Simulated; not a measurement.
# Relaxing amorphous Si0.8Ge0.2 (114 atoms)

How does amorphous Si0.8Ge0.2 (114 atoms) relax, and what do bonds, charges and levels look like afterwards?

Calculated with an electronic-structure code; Kohn-Sham DFT, revPBE, PAW (set soft_2), plane waves.

### 1. The starting structure

The cell holds 114 atoms: 91 Si and 23 Ge. Its edges and angles: a = 13.435 Å, b = 13.435 Å, c = 13.435 Å, α = 90.0°, β = 90.0°, γ = 90.0°. 114 atoms (91 Si, 23 Ge) placed at random at 2.89 g/cm³, melted at 3500 K for 10 ps at fixed volume with the Tersoff potential (Tersoff, Phys. Rev. B 39, 5566 (1989)). Quenched from 3100 K to 500 K at 50 K/ps and fixed volume, held 5 ps, then minimised at fixed cell.

Before any run, some limits are plain. The quench rate of 50 K/ps far exceeds what a furnace or splat quench reaches, so expect more defects and frozen-in strain than in a real sample. The starting topology of bonds comes from the classical model. The Brillouin zone is sampled at Γ only, in a cell whose shortest periodic width is 13 Å.

### 2. Single point at the start

A single point comes first, to see the forces before anything moves.

Contents of input.yaml:

```yaml
crystal:
  lattice:
    - [13.4349, 0.0, 0.0]
    - [0.0, 13.4349, 0.0]
    - [0.0, 0.0, 13.4349]
  atoms:
    - { symbol: Si, position: [0.78953, 0.7561, 0.65763] }
    - { symbol: Si, position: [0.61822, 0.01822, 0.15042] }
    - { symbol: Si, position: [0.84134, 0.86069, 0.79765] }
    - { symbol: Si, position: [0.80362, 0.43934, 0.52327] }
    - { symbol: Si, position: [0.48113, 0.65808, 0.58276] }
    - { symbol: Si, position: [0.23103, 0.34988, 0.17574] }
    - { symbol: Si, position: [0.79128, 0.33412, 0.23941] }
    - { symbol: Si, position: [0.64555, 0.36944, 0.4691] }
    - { symbol: Si, position: [0.07658, 0.72201, 0.63905] }
    - { symbol: Si, position: [0.29542, 0.58097, 0.79878] }
    - { symbol: Si, position: [0.35175, 0.20602, 0.20806] }
    - { symbol: Si, position: [0.29215, 0.71502, 0.04817] }
    - { symbol: Si, position: [0.33835, 0.49507, 0.12764] }
    - { symbol: Si, position: [0.04221, 0.07471, 0.89283] }
    - { symbol: Si, position: [0.9426, 0.11255, 0.32266] }
    - { symbol: Si, position: [0.05849, 0.05296, 0.60462] }
    - { symbol: Si, position: [0.04148, 0.36447, 0.13343] }
    - { symbol: Si, position: [0.77149, 0.6421, 0.90379] }
    - { symbol: Si, position: [0.94007, 0.29317, 0.99579] }
    - { symbol: Si, position: [0.13022, 0.78184, 0.03321] }
    - { symbol: Si, position: [0.06377, 0.50285, 0.47699] }
    - { symbol: Si, position: [0.75387, 0.80923, 0.37923] }
    - { symbol: Si, position: [0.29757, 0.20344, 0.55712] }
    - { symbol: Si, position: [0.0606, 0.32636, 0.44305] }
    - { symbol: Si, position: [0.05905, 0.62315, 0.00114] }
    - { symbol: Si, position: [0.30586, 0.6481, 0.61526] }
    - { symbol: Si, position: [0.92965, 0.84657, 0.41319] }
    - { symbol: Si, position: [0.22565, 0.44795, 0.70246] }
    - { symbol: Si, position: [0.39832, 0.84594, 0.99882] }
    - { symbol: Si, position: [0.1439, 0.29658, 0.7412] }
    - { symbol: Si, position: [0.90877, 0.26504, 0.72265] }
    - { symbol: Si, position: [0.4797, 0.50321, 0.00032] }
    - { symbol: Si, position: [0.44302, 0.96472, 0.12674] }
    - { symbol: Si, position: [0.79454, 0.00807, 0.71995] }
    - { symbol: Si, position: [0.7303, 0.03307, 0.55549] }
    - { symbol: Si, position: [0.12488, 0.21666, 0.58347] }
    - { symbol: Si, position: [0.33897, 0.65652, 0.20755] }
    - { symbol: Si, position: [0.26465, 0.26167, 0.01091] }
    - { symbol: Si, position: [0.34664, 0.3678, 0.60377] }
    - { symbol: Si, position: [0.23427, 0.81016, 0.59686] }
    - { symbol: Si, position: [0.89785, 0.57505, 0.44773] }
    - { symbol: Si, position: [0.27937, 0.86612, 0.42358] }
    - { symbol: Si, position: [0.43756, 0.32448, 0.00078] }
    - { symbol: Si, position: [0.54214, 0.55479, 0.71493] }
    - { symbol: Si, position: [0.66971, 0.76813, 0.97503] }
    - { symbol: Si, position: [0.86865, 0.888, 0.13396] }
    - { symbol: Si, position: [0.22783, 0.55366, 0.97029] }
    - { symbol: Si, position: [0.95108, 0.77793, 0.25004] }
    - { symbol: Si, position: [0.77284, 0.34417, 0.95971] }
    - { symbol: Si, position: [0.13976, 0.39167, 0.97633] }
    - { symbol: Si, position: [0.50696, 0.4556, 0.39198] }
    - { symbol: Si, position: [0.91881, 0.11929, 0.01596] }
    - { symbol: Si, position: [0.72728, 0.08789, 0.01032] }
    - { symbol: Si, position: [0.35364, 0.12747, 0.8185] }
    - { symbol: Si, position: [0.96232, 0.50463, 0.76021] }
    - { symbol: Si, position: [0.38147, 0.07872, 0.64808] }
    - { symbol: Si, position: [0.91222, 0.60622, 0.26395] }
    - { symbol: Si, position: [0.96552, 0.28941, 0.28324] }
    - { symbol: Si, position: [0.02327, 0.00017, 0.4378] }
    - { symbol: Si, position: [0.01034, 0.80483, 0.78749] }
    - { symbol: Si, position: [0.48297, 0.06554, 0.40219] }
    - { symbol: Si, position: [0.96669, 0.03499, 0.16365] }
    - { symbol: Si, position: [0.62028, 0.72365, 0.14134] }
    - { symbol: Si, position: [0.18794, 0.00839, 0.36738] }
    - { symbol: Si, position: [0.52864, 0.82502, 0.59364] }
    - { symbol: Si, position: [0.23026, 0.71567, 0.33246] }
    - { symbol: Si, position: [0.50593, 0.88786, 0.75649] }
    - { symbol: Si, position: [0.72838, 0.63147, 0.38783] }
    - { symbol: Si, position: [0.51866, 0.2659, 0.15536] }
    - { symbol: Si, position: [0.80363, 0.46041, 0.69782] }
    - { symbol: Si, position: [0.74248, 0.30346, 0.77911] }
    - { symbol: Si, position: [0.75424, 0.5118, 0.24877] }
    - { symbol: Si, position: [0.2282, 0.5829, 0.45923] }
    - { symbol: Si, position: [0.32629, 0.9236, 0.73265] }
    - { symbol: Si, position: [0.92701, 0.7258, 0.54414] }
    - { symbol: Si, position: [0.11782, 0.91097, 0.90291] }
    - { symbol: Si, position: [0.69887, 0.24456, 0.35763] }
    - { symbol: Si, position: [0.78293, 0.905, 0.96981] }
    [... 30 atom lines left out ...]
    - { symbol: Ge, position: [0.78136, 0.51015, 0.0234] }
    - { symbol: Ge, position: [0.9043, 0.29076, 0.54077] }
    - { symbol: Ge, position: [0.49054, 0.72668, 0.27024] }
    - { symbol: Ge, position: [0.953, 0.52502, 0.10913] }
    - { symbol: Ge, position: [0.94764, 0.096, 0.73847] }
    - { symbol: Ge, position: [0.56199, 0.11144, 0.58557] }
kpoints:
  mp_grid: { grid: [1, 1, 1] }
hamiltonian:
  xc: revpbe
scf:
  occupations: { method: fermi_dirac, width: 0.05 }
output:
  forces: true
```

Command:

```sh
> dft run input.yaml --threads 4 --pin off --max-ram 8192MiB --backend cpu --events-out ev --progress --plain --runs-dir out
```

Numbers of over 12 decimals in the logs are rounded to 6 here.

Output:

```text
Engine: dft, aarch64-unknown-linux-gnu
Pseudopotentials: kind: paw
Pseudopotential: Si, paw, valence charge 4, recommended cutoff 420 eV (normal), Si.paw
Pseudopotential: Ge, paw, valence charge 14, recommended cutoff 420 eV (normal), Ge.paw
[... 5 lines on functional and potentials left out ...]
Crystal: 114 atoms, lattice volume = 2424.953 Å³
Basis set: ecut = 420 eV, 47401 PW (Γ), exchange–correlation on 180×180×180 points (8 copies of the dense FFT grid, shifted against one another)
Bands: 457, of which v1, the nominal top of the filled ones, is band 343 counted from 1 (342 counted from 0)
Symmetry: 1 space group operations
Space group: P1 (ITA 1), of the structure as read, at distance tolerance 1.3e-4 Å
k-points: 1
[... 7 lines on functional and potentials left out ...]
Initial density: superposition of atomic densities (neutral atoms: chi_scale 0, normalization atom), corrected by the library's trained network
Initial wavefunctions: pseudopotential atomic-orbital guess
Functional: x = revpbe(κ = 1.245, μ = 0.219515), c = pbe(β = 0.066725)
SCF iter   1: F=—  HF=-156905.440542 eV  |F-HF|=—  |Δ(HF+E_count)|=         —  Δρ=3.70e-3  dr2=9.95e-1  ethr=1.77e-3  ⟨swp⟩=6.0  Hψ=1919  notcnv=0  defer=34
preconditioner: auto → Kerker (q_TF=auto, 2.211 Å⁻¹)  [metal: Δε(μ)=0.015 eV  Ē_g=7.474 eV  σ=0.050 eV  W_gap=0.07  n_scr=460 (ndim 8)  ℏωp=16.1 eV  f_vac=0.008  D(μ)=35.11/eV (n_scr^D=170)]
SCF iter   2: F=—  HF=-156905.357313 eV  |F-HF|=—  |Δ(HF+E_count)|=   8.32e-2  Δρ=2.22e-3  dr2=3.81e-1  ethr=1.45e-4  ⟨swp⟩=1.0  Hψ=526  notcnv=0  defer=65
SCF iter   3: F=—  HF=-156905.329838 eV  |F-HF|=—  |Δ(HF+E_count)|=   2.75e-2  Δρ=8.03e-4  dr2=2.84e-2  ethr=5.56e-5  ⟨swp⟩=2.0  Hψ=729  notcnv=0  defer=65
SCF iter   4: F=—  HF=-156905.317353 eV  |F-HF|=—  |Δ(HF+E_count)|=   1.25e-2  Δρ=3.28e-4  dr2=9.53e-3  ethr=4.14e-6  ⟨swp⟩=2.0  Hψ=719  notcnv=0  defer=65
SCF iter   5: F=—  HF=-156905.319903 eV  |F-HF|=—  |Δ(HF+E_count)|=   2.55e-3  Δρ=1.34e-4  dr2=1.96e-3  ethr=1.39e-6  ⟨swp⟩=2.0  Hψ=497  notcnv=0  defer=65
SCF iter   6: F=—  HF=-156905.320819 eV  |F-HF|=—  |Δ(HF+E_count)|=   9.15e-4  Δρ=5.61e-5  dr2=4.09e-4  ethr=2.85e-7  ⟨swp⟩=2.0  Hψ=700  notcnv=0  defer=65
SCF iter   7: F=—  HF=-156905.321186 eV  |F-HF|=—  |Δ(HF+E_count)|=   3.68e-4  Δρ=2.92e-5  dr2=7.73e-5  ethr=5.96e-8  ⟨swp⟩=2.0  Hψ=727  notcnv=0  defer=65
SCF iter   8: F=—  HF=-156905.321207 eV  |F-HF|=—  |Δ(HF+E_count)|=   2.00e-5  Δρ=2.06e-5  dr2=2.71e-5  ethr=1.13e-8  ⟨swp⟩=2.0  Hψ=802  notcnv=0  defer=80
SCF iter   9: F=—  HF=-156905.321219 eV  |F-HF|=—  |Δ(HF+E_count)|=   1.21e-5  Δρ=8.19e-6  dr2=6.48e-6  ethr=3.95e-9  ⟨swp⟩=2.0  Hψ=722  notcnv=0  defer=80
SCF iter  10: F=—  HF=-156905.321224 eV  |F-HF|=—  |Δ(HF+E_count)|=   5.42e-6  Δρ=3.43e-6  dr2=1.24e-6  ethr=9.44e-10  ⟨swp⟩=2.0  Hψ=725  notcnv=0  defer=80
SCF iter  11: F=—  HF=-156905.321225 eV  |F-HF|=—  |Δ(HF+E_count)|=   9.43e-7  Δρ=1.61e-6  dr2=2.28e-7  ethr=1.81e-10  ⟨swp⟩=2.0  Hψ=708  notcnv=0  defer=80
SCF iter  12: F=-156905.321225 eV  HF=-156905.321225 eV  |F-HF|=1.74e-8  |Δ(HF+E_count)|=   1.85e-7  Δρ=9.10e-7  dr2=5.44e-8  ethr=1.46e-11  ⟨swp⟩=4.0  Hψ=1358  notcnv=0
SCF 1 converged in 12 iterations: F = -156905.321225 eV  dr2 = 5.44e-8
  greatest PAW one-centre occupation: 0.998 electrons in one spin orbital (limit 2), on the Ge atom at site 98 (counted from 0), in its partial waves of l = 2
SCF converged after 12 iterations
Free energy (F): -156905.321225 eV
Harris-Foulkes:  -156905.321225 eV  (|F-HF|=1.74e-8)
Internal energy: -156905.027739 eV  (E = F + TS)
E sigma→0 (E₀):  -156905.174482 eV
Entropy (-TS):   -0.293486 eV (-2.574 meV/atom)
Fermi energy:    6.582056 eV
--- Per-component energies (eV) ---
  E_band       = -3462.043289
  E_kinetic    = 6121.688504
  E_local      = -77430.989311  (includes V_loc(G=0)·N_el)
  E_nonlocal   = 11896.368651
  E_hartree    = 34475.101798
  E_xc         = -6723.767246
  E_vxc        = -5671.384987  (∫ρ·V_xc dr)
  E_paw        = -93362.320747  (= ΣΔE_a)
  E_vpaw       = -7327.934167  (= ΣTr[D̂ρ^β])
  E_aug_tail   = 0.007666  (compensation charges beyond the density's cutoff)
  E_ewald      = -31876.388604
  E_core_change = -4.728449  (= ΣΔE_core)
  E_smearing   = -0.293486  (= −TS)
  E_closure    = 0.000000  (closes the sum)
  Σ components = -156905.321225   (vs F -156905.321225, Δ=0.00e0)
--- Forces (eV/Å), atoms counted from 1 ---
  atom   1  Si    -0.00898955     0.05389658     0.27941390
  atom   2  Si    -0.36800235    -0.18925460     0.00554405
  atom   3  Si     0.14544806    -0.16609944    -0.38616672
  atom   4  Si    -0.24941830     0.22643664    -0.27811439
  atom   5  Si    -0.45201283    -0.06690050    -0.19679154
  atom   6  Si     0.24001208    -0.01595618    -0.27621209
  atom   7  Si     0.15241080    -0.03282868    -0.10629393
  atom   8  Si    -0.03808701     0.02674376     0.06339892
  atom   9  Si     0.04199832     0.18560529     0.14250017
  atom  10  Si    -0.13735775    -0.09651223     0.02981314
  atom  11  Si    -0.43824581     0.20019752    -0.25146115
  atom  12  Si    -0.08841363     0.12421878    -0.14927985
  atom  13  Si     0.63412240     0.18681381     0.11965705
  atom  14  Si     0.01843098    -0.53033562     0.06775984
[...]
atom 113  Ge     0.07373841    -0.17330011     0.32447125
  atom 114  Ge     0.10955191     0.33628760     0.16075097
  max |Σ_I F_I| component: 5.89e-5 eV/Å
```

Run time: 34 s. Hardware: 4 threads of Arm Neoverse V1, shared host; peak memory 3.1 GiB; 2.2 min of CPU time.

Reading the cycles: dr2 is the Hartree energy of the density residual (eV), the measure of convergence; HF is the Harris–Foulkes estimate of the energy, which meets the free energy F at convergence.

Numbers from this run:

- free energy: -156905.3212 eV
- free energy per atom: -1376.3625 eV/atom
- SCF cycles: 12
- r.m.s. force component: 0.2474 eV/Å
- longest force: 0.9486 eV/Å
- Fermi energy: 6.582 eV

The r.m.s. force component of 0.25 eV/Å sets the starting point.

Neighbours are counted within 2.83 Å (Si-Si), 2.88 Å (Si-Ge), 2.88 Å (Ge-Ge).

Length of the force by element and coordination:

```csv
element,coordination,atoms,mean length of the force (eV/Å),spread,least,most
Ge,all,23,0.393,0.174,0.0757,0.716
Ge,4,19,0.360,0.168,0.0757,0.716
Ge,5,4,0.547,0.102,0.389,0.648
Si,all,91,0.396,0.163,0.0786,0.949
Si,4,71,0.377,0.157,0.0786,0.949
Si,5,20,0.465,0.165,0.205,0.799
```

### 3. Relaxation

The atoms are relaxed in the fixed cell, aiming at the force tolerance of the input.

Edit input.yaml of step 2 so:

```diff
@@ -15 +15,4 @@
   forces: true
+relax:
+  f_tol: 0.05
+  max_steps: 120
```

Output:

```text
[...]
Crystal: 114 atoms, lattice volume = 2424.953 Å³
Basis set: ecut = 420 eV, 47401 PW (Γ), exchange–correlation on 180×180×180 points (8 copies of the dense FFT grid, shifted against one another)
Bands: 457, of which v1, the nominal top of the filled ones, is band 343 counted from 1 (342 counted from 0)
Symmetry: 1 space group operations
[...]
k-points: 1
[...]
SCF iter   1: F=—  HF=-156905.440544 eV  |F-HF|=—  |Δ(HF+E_count)|=         —  Δρ=3.70e-3  dr2=9.95e-1  ethr=1.77e-3  ⟨swp⟩=6.0  Hψ=1919  notcnv=0  defer=34
[...]
SCF iter   8: F=-156905.321201 eV  HF=-156905.321207 eV  |F-HF|=5.71e-6  |Δ(HF+E_count)|=   4.96e-5  Δρ=2.03e-5  dr2=2.66e-5  ethr=9.11e-9  ⟨swp⟩=4.0  Hψ=1299  notcnv=0
SCF 1 converged in 8 iterations: F = -156905.321201 eV  dr2 = 2.66e-5
[...]
relax step   1: F+E_penalty+E_count = -156905.32120094 eV  Δ(F+E_penalty+E_count) = +0.000e0 eV  max|allowed force component| = 7.829e-1 eV/Å  Δτ_max = 0.0000 Å  (8 SCF iters, dr2 threshold 6.25e-5 eV, accepted)
[...]
relax step   2: F+E_penalty+E_count = -156907.15832116 eV  Δ(F+E_penalty+E_count) = -1.837e0 eV  max|allowed force component| = 4.352e-1 eV/Å  Δτ_max = 0.1821 Å  (7 SCF iters, dr2 threshold 3.83e-5 eV, accepted)
[...]
relax step   3: F+E_penalty+E_count = -156907.74748240 eV  Δ(F+E_penalty+E_count) = -5.892e-1 eV  max|allowed force component| = 4.569e-1 eV/Å  Δτ_max = 0.1944 Å  (7 SCF iters, dr2 threshold 1.18e-5 eV, accepted)
relax step   4: F+E_penalty+E_count = -156908.03109306 eV  Δ(F+E_penalty+E_count) = -2.836e-1 eV  max|allowed force component| = 1.795e-1 eV/Å  Δτ_max = 0.1911 Å  (6 SCF iters, dr2 threshold 6.45e-5 eV, accepted)
relax step   5: F+E_penalty+E_count = -156908.17077626 eV  Δ(F+E_penalty+E_count) = -1.397e-1 eV  max|allowed force component| = 3.277e-1 eV/Å  Δτ_max = 0.1740 Å  (7 SCF iters, dr2 threshold 4.97e-6 eV, accepted)
relax step   6: F+E_penalty+E_count = -156908.26059874 eV  Δ(F+E_penalty+E_count) = -8.982e-2 eV  max|allowed force component| = 1.593e-1 eV/Å  Δτ_max = 0.0984 Å  (6 SCF iters, dr2 threshold 1.66e-5 eV, accepted)
relax step   7: F+E_penalty+E_count = -156908.39845979 eV  Δ(F+E_penalty+E_count) = -1.379e-1 eV  max|allowed force component| = 1.514e-1 eV/Å  Δτ_max = 0.1952 Å  (7 SCF iters, dr2 threshold 6.00e-6 eV, accepted)
relax step   8: F+E_penalty+E_count = -156908.54297588 eV  Δ(F+E_penalty+E_count) = -1.445e-1 eV  max|allowed force component| = 2.379e-1 eV/Å  Δτ_max = 0.1963 Å  (7 SCF iters, dr2 threshold 5.42e-6 eV, accepted)
relax step   9: F+E_penalty+E_count = -156908.71853713 eV  Δ(F+E_penalty+E_count) = -1.756e-1 eV  max|allowed force component| = 2.301e-1 eV/Å  Δτ_max = 0.1947 Å  (6 SCF iters, dr2 threshold 5.11e-5 eV, accepted)
relax step  10: F+E_penalty+E_count = -156908.84705153 eV  Δ(F+E_penalty+E_count) = -1.285e-1 eV  max|allowed force component| = 1.228e-1 eV/Å  Δτ_max = 0.1950 Å  (6 SCF iters, dr2 threshold 4.95e-5 eV, accepted)
relax step  11: F+E_penalty+E_count = -156908.88280001 eV  Δ(F+E_penalty+E_count) = -3.575e-2 eV  max|allowed force component| = 2.044e-1 eV/Å  Δτ_max = 0.1534 Å  (7 SCF iters, dr2 threshold 4.30e-6 eV, accepted)
relax step  12: F+E_penalty+E_count = -156908.90490595 eV  Δ(F+E_penalty+E_count) = -2.211e-2 eV  max|allowed force component| = 8.517e-2 eV/Å  Δτ_max = 0.0608 Å  (6 SCF iters, dr2 threshold 1.19e-5 eV, accepted)
[...]
relax step  13: F+E_penalty+E_count = -156908.91401655 eV  Δ(F+E_penalty+E_count) = -9.111e-3 eV  max|allowed force component| = 3.671e-2 eV/Å  Δτ_max = 0.0294 Å  (8 SCF iters, accepted)
SCF converged after 8 iterations
Free energy (F): -156908.914017 eV
[...]
Internal energy: -156908.746209 eV  (E = F + TS)
E sigma→0 (E₀):  -156908.830113 eV
Entropy (-TS):   -0.167807 eV (-1.472 meV/atom)
Fermi energy:    6.576165 eV
[...]
--- Forces (eV/Å), atoms counted from 1 ---
  atom   1  Si    -0.01087844    -0.01717275     0.00145308
  atom   2  Si     0.01261771    -0.00377529     0.00038861
  atom   3  Si     0.02111835    -0.00453081     0.00015109
  atom   4  Si     0.01854510    -0.01999656     0.00265061
  atom   5  Si     0.00265006    -0.00240199    -0.00367030
  atom   6  Si     0.00252203    -0.01778424     0.00976805
  atom   7  Si    -0.00266821     0.00068984     0.00282683
  atom   8  Si     0.00382161    -0.00302216    -0.00227420
  atom   9  Si    -0.01093795     0.01107568     0.00248307
  atom  10  Si     0.00787144    -0.00807079    -0.00776564
  atom  11  Si     0.03671241     0.00164564    -0.01004371
  atom  12  Si     0.00138094     0.00127726    -0.00539080
  atom  13  Si     0.00312504    -0.00678860     0.00954734
  atom  14  Si    -0.00483007    -0.00025655    -0.01030161
[...]
atom 113  Ge     0.00477097     0.00221700     0.01626727
  atom 114  Ge    -0.00124350     0.00255929    -0.00468189
  max |Σ_I F_I| component: 2.02e-5 eV/Å
--- Relaxed structure (13 steps of the walk, 13 accepted, 0 SCFs on fresh bases) ---
  F+E_penalty+E_count = -156908.91401655 eV   max|allowed force component| = 3.671e-2 eV/Å
  atoms:
    - { symbol: Si, position: [0.788357, 0.747985, 0.654511] }
    - { symbol: Si, position: [0.621509, 0.010579, 0.150485] }
    - { symbol: Si, position: [0.867121, 0.841200, 0.792234] }
    - { symbol: Si, position: [0.792085, 0.481013, 0.505902] }
[...]
- { symbol: Ge, position: [0.574913, 0.107972, 0.616741] }
```

It took 4.7 min on 4 threads; peak memory 3.1 GiB.

Step by step:

```csv
step,energy less that of the first step (eV),largest force component (eV/Å)
1,0.0000,0.7829
2,-1.8371,0.4352
3,-2.4263,0.4569
4,-2.7099,0.1795
5,-2.8496,0.3277
6,-2.9394,0.1593
7,-3.0773,0.1514
8,-3.2218,0.2379
9,-3.3973,0.2301
10,-3.5259,0.1228
11,-3.5616,0.2044
12,-3.5837,0.0852
13,-3.5928,0.0367
```

The atoms that moved most (Å):

```csv
atom,dx,dy,dz,length
Si11,-0.028,0.259,-1.052,1.084
Si50,0.435,0.340,0.834,1.000
Si13,0.665,0.120,0.516,0.850
Si60,0.492,0.437,-0.279,0.714
Si6,0.510,0.371,0.056,0.634
Si4,-0.155,0.560,-0.233,0.626
Si88,0.415,0.230,-0.375,0.605
Si47,-0.403,0.329,-0.206,0.560
```

The relaxation changed the energy by -31.5 meV/atom, and atoms moved by 0.31 Å r.m.s., 1.1 Å at most.

[end of part 1 of 2]

[Logs are printed without paths, hosts, clocks, repeated set-up lines and the standing remarks that a program may print on its own settings, such as how far it seeks lower states.]

[Hosts, paths, dates, database ids (printed as entryN), source tags and the programs' standing remarks are cut or masked in the printed files.]
